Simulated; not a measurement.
# Charge state +2 of V_C (site 1) in SiC (P6_3mc)

How does the lattice of SiC (P6_3mc) respond to V_C (site 1) at charge +2, and which states lie at the filling edge? The model is a cell of 108 host atoms with 1 C taken out.

Calculated with an electronic-structure code; plane-wave PAW DFT, r2SCAN; relaxation and single points of a defect supercell at fixed charge in a uniform background.

## 1. Starting point

The cell holds 107 atoms: 54 Si and 53 C. Cell: a = 9.375 Å, b = 9.375 Å, c = 15.334 Å, α = 90.0°, β = 90.0°, γ = 120.0°. It derives from SiC (space group P6_3mc). Nearest the centre at fractional (0.556, 0.444, 0.542): Si88 at 1.91 Å, Si100 at 1.91 Å, Si53 at 1.91 Å, Si51 at 1.92 Å, C47 at 3.12 Å, C94 at 3.12 Å, C11 at 3.12 Å, C106 at 3.12 Å. The cell carries charge +2.

Screening for the image-charge correction: ε∞ = (7.09, 7.09, 7.35), ε0 = (10.43, 10.43, 10.95), computed on the host (DFPT, PBEsol, on the r2SCAN cell), and a cell off the functional's own equilibrium shifts the ionic part.

The relaxed host is scaled by +1.5 % along all axes; the dielectric constants are those of the unstrained host.

The cell's shortest repeat is 9.4 Å.

## 2. Relaxation, r2SCAN

Each atom starts 0.05 Å or so off its site in a random direction: a symmetric start keeps its symmetry, and would miss off-centre moves and Jahn–Teller distortions. Forces are taken at one point at (¼, ¼, ¼). The cell holds 2 electrons fewer than the neutral one, with a uniform background that keeps it neutral on the whole.

Contents of qp2.relax/input.yaml:

```yaml
crystal:
  lattice:
    - [3.12484495, 0.0, 0.0]
    - [-1.56242248, 2.70619511, 0.0]
    - [0.0, 0.0, 15.33448237]
  atoms:
    - { symbol: Si, position: [0.33333333, 0.66666667, 0.8329854] }
    - { symbol: Si, position: [0.66666667, 0.33333333, 0.3329854] }
    - { symbol: Si, position: [0.66666667, 0.33333333, 0.66650102] }
    - { symbol: Si, position: [0.33333333, 0.66666667, 0.16650102] }
    - { symbol: Si, position: [0.0, 0.0, 0.49972248] }
    - { symbol: Si, position: [0.0, 0.0, 0.99972248] }
    - { symbol: C, position: [0.0, 0.0, 0.87436694] }
    - { symbol: C, position: [0.0, 0.0, 0.37436694] }
    - { symbol: C, position: [0.33333333, 0.66666667, 0.70799668] }
    - { symbol: C, position: [0.66666667, 0.33333333, 0.20799668] }
    - { symbol: C, position: [0.66666667, 0.33333333, 0.54152848] }
    - { symbol: C, position: [0.33333333, 0.66666667, 0.04152848] }
  supercell: [3, 3, 1]
  defects: [{ vacancy: 58 }]
total_charge: 2
basis:
  ecutwfc: 500
  xc_grid: 2
hamiltonian:
  xc: r2scan
  pseudopotentials: { kind: paw, paw: { folder: soft_1 } }
kpoints:
  mp_grid: { grid: [1, 1, 1], shift: [0.25, 0.25, 0.25] }
scf:
  occupations: { method: fixed }
  max_iter: 80
output:
  forces: true
  charged_corrections:
    epsilon: [7.09, 7.09, 7.35]
    static_epsilon: [10.43, 10.43, 10.95]
relax:
  f_tol: 0.02
  max_steps: 80
  random_displacement: { amplitude: 0.05, seed: 5803 }
checkpoint:
  write: "../qp2.relax.run"
  compress: false
  write_wavefunctions: true
  write_every: 100000
```

On the command line:

```bash
> dft run input.yaml --threads 4 --pin off --max-ram 15073MiB --backend cpu --events-out ev --progress --plain --runs-dir out
```

Numbers of over 12 decimals in the logs are rounded to 6 here.

The program printed:

```text
[... repeated set-up lines and file paths are left out, and long positions are rounded to six places ...]
Engine: dft, aarch64-unknown-linux-gnu
Pseudopotentials: kind: paw
Pseudopotential: Si, paw, valence charge 4, recommended cutoff 500 eV (meta_gga), soft_1/Si.paw
Pseudopotential: C, paw, valence charge 4, recommended cutoff 500 eV (meta_gga), soft_1/C.paw
Functional definition: r2SCAN
  parameter k0 = 0.174
  parameter k1 = 0.065
  parameter a1 = 4.9479
  exchange = r2scan_x(k0 = k0, k1 = k1, a1 = a1)
  correlation = r2scan_c
Crystal: 107 atoms, lattice volume = 1167.076 Å³
Basis set: ecut = 500 eV, 29623 PW (Γ), exchange–correlation on 144×144×240 points (8 copies of the dense FFT grid, shifted against one another)
Bands: 320, of which v1, the nominal top of the filled ones, is band 213 counted from 1 (212 counted from 0)
Symmetry: 1 space group operations
k-points: 1
Non-local potential: Si, projectors of the file, l = 0: 2, l = 1: 2, l = 2: 1
Non-local potential: C, projectors of the file, l = 0: 2, l = 1: 2, l = 2: 1
PAW form: soft (Blöchl's): semilocal exchange-correlation on the pseudo side does not see the compensation charge
PAW frozen core: Si, regenerated for the run's functional (the file was generated under x = pbe(κ = 0.804, μ = 0.219515), c = pbe(β = 0.066725))
PAW frozen core: C, regenerated for the run's functional (the file was generated under x = pbe(κ = 0.804, μ = 0.219515), c = pbe(β = 0.066725))
PAW one-centre angular grid: Si, 302 points (default); XC on 160 Gauss nodes
PAW one-centre angular grid: C, 302 points (default); XC on 219 of its mesh's 2255 points in the sphere
Initial density: superposition of atomic densities (chi_scale 0.1, normalization cell, long waves kept (reshape's long-wave potential 0.14 eV rms))
Initial wavefunctions: pseudopotential atomic-orbital guess
Functional: x = r2scan, c = r2scan; τ floored in thin density (d = 2e-4 eV/Å³)
SCF iter   1: F=—  HF=-47951.799553 eV  |F-HF|=—  |Δ(HF+E_count)|=         —  Δρ=1.26e-1  dr2=2.43e2  dr2_τ=2.48e1  ethr=3.10e-3  ⟨swp⟩=5.0  Hψ=1094  notcnv=0  defer=104
preconditioner: auto → Resta (q_TF=auto, 2.306 Å⁻¹)  ε∞=3.9  [insulator: Δε(μ)=3.079 eV  Ē_g=13.164 eV  n_scr=244 (ndim 8)  ℏωp=22.4 eV  f_vac=0.000  ε∞_Penn≈3.9]
SCF iter   2: F=—  HF=-47891.641448 eV  |F-HF|=—  |Δ(HF+E_count)|=    6.02e1  Δρ=4.58e-2  dr2=2.25e1  dr2_τ=2.91e0  ethr=3.10e-3  ⟨swp⟩=5.0  Hψ=714  notcnv=0  defer=104
SCF iter   3: F=—  HF=-47893.605263 eV  |F-HF|=—  |Δ(HF+E_count)|=    1.96e0  Δρ=1.85e-2  dr2=2.71e0  dr2_τ=8.53e-2  ethr=3.10e-3  ⟨swp⟩=4.0  Hψ=540  notcnv=0  defer=104
SCF iter   4: F=—  HF=-47894.131668 eV  |F-HF|=—  |Δ(HF+E_count)|=   5.26e-1  Δρ=1.82e-3  dr2=5.95e-2  dr2_τ=3.72e-3  ethr=6.37e-4  ⟨swp⟩=3.0  Hψ=437  notcnv=0  defer=104
SCF iter   5: F=—  HF=-47894.129702 eV  |F-HF|=—  |Δ(HF+E_count)|=   1.97e-3  Δρ=5.60e-4  dr2=7.37e-3  dr2_τ=2.23e-4  ethr=1.40e-5  ⟨swp⟩=3.0  Hψ=385  notcnv=0  defer=105
SCF iter   6: F=—  HF=-47894.129675 eV  |F-HF|=—  |Δ(HF+E_count)|=   2.71e-5  Δρ=1.69e-4  dr2=3.77e-4  dr2_τ=2.30e-5  ethr=1.73e-6  ⟨swp⟩=3.0  Hψ=513  notcnv=0  defer=105
SCF iter   7: F=—  HF=-47894.129778 eV  |F-HF|=—  |Δ(HF+E_count)|=   1.03e-4  Δρ=5.49e-5  dr2=6.68e-5  dr2_τ=3.24e-6  ethr=8.86e-8  ⟨swp⟩=3.0  Hψ=434  notcnv=0  defer=105
SCF iter   8: F=-47894.129775 eV  HF=-47894.129776 eV  |F-HF|=4.68e-7  |Δ(HF+E_count)|=   2.46e-6  Δρ=1.23e-5  dr2=1.92e-6  dr2_τ=2.05e-7  ethr=2.35e-9  ⟨swp⟩=4.0  Hψ=1090  notcnv=0
SCF 1 converged in 8 iterations: F = -47894.129775 eV  dr2 = 1.92e-6
  greatest PAW one-centre occupation: 0.664 electrons in one spin orbital (limit 2), on the C atom at site 44 (counted from 0), in its partial waves of l = 0
relax step   1: F+E_penalty+E_count = -47894.12977510 eV  Δ(F+E_penalty+E_count) = +0.000e0 eV  max|allowed force component| = 2.266e0 eV/Å  Δτ_max = 0.0000 Å  (8 SCF iters, dr2 threshold 1.00e-5 eV, accepted)
[... the SCF cycles and remarks between the steps are left out from here to the last step ...]
relax step   2: F+E_penalty+E_count = -47897.37881058 eV  Δ(F+E_penalty+E_count) = -3.249e0 eV  max|allowed force component| = 1.449e0 eV/Å  Δτ_max = 0.1963 Å  (6 SCF iters, dr2 threshold 1.00e-4 eV, accepted)
relax step   3: F+E_penalty+E_count = -47898.42221072 eV  Δ(F+E_penalty+E_count) = -1.043e0 eV  max|allowed force component| = 1.444e-1 eV/Å  Δτ_max = 0.0675 Å  (6 SCF iters, dr2 threshold 1.00e-4 eV, accepted)
relax step   4: F+E_penalty+E_count = -47898.42195570 eV  Δ(F+E_penalty+E_count) = +2.550e-4 eV  max|allowed force component| = 1.438e-1 eV/Å  Δτ_max = 0.0215 Å  (5 SCF iters, dr2 threshold 1.30e-6 eV, rejected (line search))
relax step   5: F+E_penalty+E_count = -47898.42837245 eV  Δ(F+E_penalty+E_count) = -6.162e-3 eV  max|allowed force component| = 4.610e-2 eV/Å  Δτ_max = 0.0106 Å  (6 SCF iters, accepted)
SCF iter   1: F=—  HF=-47898.429373 eV  |F-HF|=—  |Δ(HF+E_count)|=         —  Δρ=1.76e-4  dr2=3.97e-4  dr2_τ=3.38e-4  ethr=1.69e-6  ⟨swp⟩=5.0  Hψ=611  notcnv=0  defer=105
SCF iter   2: F=—  HF=-47898.429386 eV  |F-HF|=—  |Δ(HF+E_count)|=   1.24e-5  Δρ=9.92e-5  dr2=1.06e-4  dr2_τ=7.25e-7  ethr=9.33e-8  ⟨swp⟩=2.0  Hψ=438  notcnv=0  defer=105
SCF iter   3: F=—  HF=-47898.429360 eV  |F-HF|=—  |Δ(HF+E_count)|=   2.53e-5  Δρ=1.65e-5  dr2=2.03e-6  dr2_τ=1.97e-7  ethr=2.48e-8  ⟨swp⟩=2.0  Hψ=424  notcnv=0  defer=99
SCF iter   4: F=—  HF=-47898.428906 eV  |F-HF|=—  |Δ(HF+E_count)|=   4.54e-4  Δρ=4.71e-6  dr2=1.80e-7  dr2_τ=1.22e-8  ethr=4.76e-10  ⟨swp⟩=2.0  Hψ=434  notcnv=0  defer=99
SCF iter   5: F=-47898.428906 eV  HF=-47898.428906 eV  |F-HF|=1.24e-8  |Δ(HF+E_count)|=   1.16e-7  Δρ=1.30e-6  dr2=2.52e-8  dr2_τ=3.29e-9  ethr=2.35e-11  ⟨swp⟩=4.0  Hψ=943  notcnv=0
SCF 6 converged in 5 iterations: F = -47898.428906 eV  dr2 = 2.52e-8
relax step   6: F+E_penalty+E_count = -47898.42890647 eV  Δ(F+E_penalty+E_count) = -5.340e-4 eV  max|allowed force component| = 1.626e-2 eV/Å  Δτ_max = 0.0068 Å  (5 SCF iters, accepted)
NSCF: frozen V_eff on 1 k-points
the band table was solved once a step of the walk had ended and its energy, with any forces and stress, was formed, with the checks that follow a solve (1707 applications of the Hamiltonian). They found nothing against the state; [...]
iter 1 solved again at ethr=5.93e-12 eV; its pass at ethr=3.10e-3 eV (dr2=2.52e-8 eV) is discarded
SCF iter   1: F=—  HF=-47898.428906 eV  |F-HF|=—  |Δ(HF+E_count)|=         —  Δρ=1.30e-6  dr2=2.52e-8  dr2_τ=3.29e-9  ethr=5.93e-12  ⟨swp⟩=1.0  Hψ=888  notcnv=0
SCF iter   2: F=-47898.428906 eV  HF=-47898.428906 eV  |F-HF|=1.53e-9  |Δ(HF+E_count)|=   2.37e-9  Δρ=4.64e-7  dr2=2.35e-9  dr2_τ=3.16e-10  ethr=5.93e-12  ⟨swp⟩=3.0  Hψ=748  notcnv=0
SCF 7 converged in 2 iterations: F = -47898.428906 eV  dr2 = 2.35e-9
NSCF: frozen V_eff on 1 k-points
the band table was solved once a step of the walk had ended and its energy, with any forces and stress, was formed, with the checks that follow a solve (1032 applications of the Hamiltonian). They found nothing against the state; [...]
SCF converged after 2 iterations
Free energy (F): -47898.428906 eV
Harris-Foulkes:  -47898.428906 eV  (|F-HF|=1.53e-9)
Internal energy: -47898.428906 eV  (E = F + TS)
E sigma→0 (E₀):  -47898.428906 eV
Fermi energy:    8.491034 eV
--- Per-component energies (eV) ---
  E_band       = 1128.063619
  E_kinetic    = 6952.710034
  E_local      = -5446.833616  (includes V_loc(G=0)·N_el)
  E_nonlocal   = 2326.463626
  E_hartree    = 1846.440461
  E_xc         = -5361.895237
  E_vxc        = -6202.341499  (∫ρ·V_xc dr)
  E_paw        = -33360.216306  (= ΣΔE_a)
  E_vpaw       = -483.815540  (= ΣTr[D̂ρ^β])
  E_aug_tail   = 0.000825  (compensation charges beyond the density's cutoff)
  E_vtau       = 288.998695  (kinetic-family band-sum trace: ∫τ·v_τ [+ j·A + Jᵃ·Aᵃ] dr)
  E_ewald      = -14849.658289
  E_core_change = -5.440403  (= ΣΔE_core)
  E_smearing   = -0.000000  (= −TS)
  E_closure    = -0.000000  (closes the sum)
  E_deformation_potential = 34.373285  (in the stress; not in F)
  Σ components = -47898.428906   (vs F -47898.428906, Δ=0.00e0)
--- Forces (eV/Å), atoms counted from 1 ---
  atom   1  Si    -0.00016399     0.00028646     0.00093938
  atom   2  Si     0.00187649    -0.00206057    -0.00229071
  [... 8 atoms left out ...]
  atom  11  C      0.00143450     0.00506451     0.00093625
  [... 11 atoms left out ...]
  atom  23  C      0.00638930     0.00096045     0.00199088
  [... 23 atoms left out ...]
  atom  47  C      0.00030212    -0.00627231    -0.00081073
  [... 3 atoms left out ...]
  atom  51  Si     0.00215823    -0.00017312     0.01543180
  [... 1 atom left out ...]
  atom  53  Si    -0.00953077    -0.00594699    -0.00653320
  [... 16 atoms left out ...]
  atom  70  C     -0.00091079    -0.00243112     0.00080788
  [... 17 atoms left out ...]
  atom  88  Si    -0.01141192     0.00790943     0.00278546
  [... 5 atoms left out ...]
  atom  94  C      0.00627774     0.00205486     0.00028407
  [... 5 atoms left out ...]
  atom 100  Si     0.00330880    -0.00204864    -0.00115102
  [... 5 atoms left out ...]
  atom 106  C     -0.00178925     0.00311082     0.00000666
  [... 1 atom left out ...]
  max |Σ_I F_I| component: 8.90e-2 eV/Å
--- Charged-cell corrections in eV (Makov–Payne, q = +2.000 e, ε = [10.430, 10.430, 10.950]) ---
  F (periodic)     = -47898.428906  (uncorrected; the corrections below are reported, never added to it)
  E_corr1          = +0.656247  (monopole, q²α_M/2ε̄L, of the cell on which ε is isotropic)
  F Makov-Payne    = -47897.772659  (F + E_corr1; no measured alignment; for a localised charge, not one spread in a band: unchecked)
  no potential alignment in this run, which stands beside a crystal: run the host's input off dft write-host-input, and read the two finished runs by dft place-levels (neither reads a slab, a wire or a sheet, whose cell leaves a vacuum)
--- Band table (eV) ---
  k-point 0: bands = ["-6.7459", "-6.4144", "-6.3108", "-6.2378", [... 312 left out ...] "17.0939", "17.1193", "17.1320", "17.1638"]
--- Relaxed structure (6 steps of the walk, 5 accepted, 0 SCFs on fresh bases) ---
  F+E_penalty+E_count = -47898.42890647 eV   max|allowed force component| = 1.626e-2 eV/Å
  atoms:
    - { symbol: Si, position: [0.111098, 0.221763, 0.833779] }
    - { symbol: Si, position: [0.221364, 0.109484, 0.331783] }
    [... 8 atoms left out ...]
    - { symbol: C, position: [0.222414, 0.111530, 0.541751] }
    [... 11 atoms left out ...]
    - { symbol: C, position: [0.224000, 0.446252, 0.542162] }
    [... 23 atoms left out ...]
    - { symbol: C, position: [0.554057, 0.111493, 0.542029] }
    [... 3 atoms left out ...]
    - { symbol: Si, position: [0.555986, 0.444237, 0.678919] }
    [... 1 atom left out ...]
    - { symbol: Si, position: [0.315823, 0.325043, 0.495689] }
    [... 16 atoms left out ...]
    - { symbol: C, position: [0.554212, 0.776539, 0.542145] }
    [... 17 atoms left out ...]
    - { symbol: Si, position: [0.673425, 0.327041, 0.496522] }
    [... 5 atoms left out ...]
    - { symbol: C, position: [0.888999, 0.446434, 0.542044] }
    [... 5 atoms left out ...]
    - { symbol: Si, position: [0.675321, 0.684672, 0.495635] }
    [... 5 atoms left out ...]
    - { symbol: C, position: [0.888829, 0.777989, 0.541759] }
    [... 1 atom left out ...]
```

The job ended after 2.6 min (4 threads of Arm Neoverse V2, shared host; peak memory 3 GiB; 10 min of CPU time).

The steps of the relaxation:

| step | energy less that of the first step (eV) | largest force component (eV/Å) |
| --- | --- | --- |
| 1 | 0.0000 | 2.2660 |
| 2 | -3.2490 | 1.4487 |
| 3 | -4.2924 | 0.1444 |
| 4 | -4.2922 | 0.1438 |
| 5 | -4.2986 | 0.0461 |
| 6 | -4.2991 | 0.0163 |

Relaxation step 4 was tried and not accepted.

The atoms that moved most (Å, from the sites as typed, ahead of the random displacement, the mean shift of all atoms taken out):

| atom | dx | dy | dz | length |
| --- | --- | --- | --- | --- |
| Si51 | 0.005 | -0.004 | 0.190 | 0.190 |
| Si100 | -0.003 | 0.144 | -0.064 | 0.158 |
| Si53 | -0.125 | -0.069 | -0.063 | 0.156 |
| Si88 | 0.093 | -0.053 | -0.050 | 0.118 |
| Si49 | 0.005 | -0.003 | 0.036 | 0.036 |
| Si37 | 0.005 | -0.005 | 0.035 | 0.036 |
| Si84 | 0.007 | -0.001 | 0.034 | 0.035 |
| Si61 | -0.023 | 0.007 | -0.019 | 0.031 |

The largest force component ends at 0.0163 eV/Å, within the tolerance of 0.02 eV/Å. The energy fell by 4.30 eV, counted from the randomly displaced start.

Neighbours of the ideal centre at the end:

| atom | distance (Å) |
| --- | --- |
| Si88 | 2.031 |
| Si53 | 2.069 |
| Si100 | 2.073 |
| Si51 | 2.107 |
| C47 | 3.114 |
| C94 | 3.117 |
| C23 | 3.117 |
| C70 | 3.120 |
| C11 | 3.122 |
| C57 | 3.123 |
| C106 | 3.126 |
| C45 | 3.126 |
| C92 | 3.127 |
| C91 | 3.127 |
| C56 | 3.136 |
| C103 | 3.138 |

(Part 1 of 2 ends here.)

[Logs are printed without paths, hosts, clocks, repeated set-up lines and the standing remarks that a program may print on its own settings, such as how far it seeks lower states.]

[Hosts, paths, dates, database ids (printed as entryN), source tags and the programs' standing remarks are cut or masked in the printed files.]

[A defect's name tells the site on which it was built; relaxed atoms can leave that site.]

[For some hosts the program warned that the k-mesh of the response run may be too coarse for force constants and the static dielectric constant; such warnings are not shown here.]
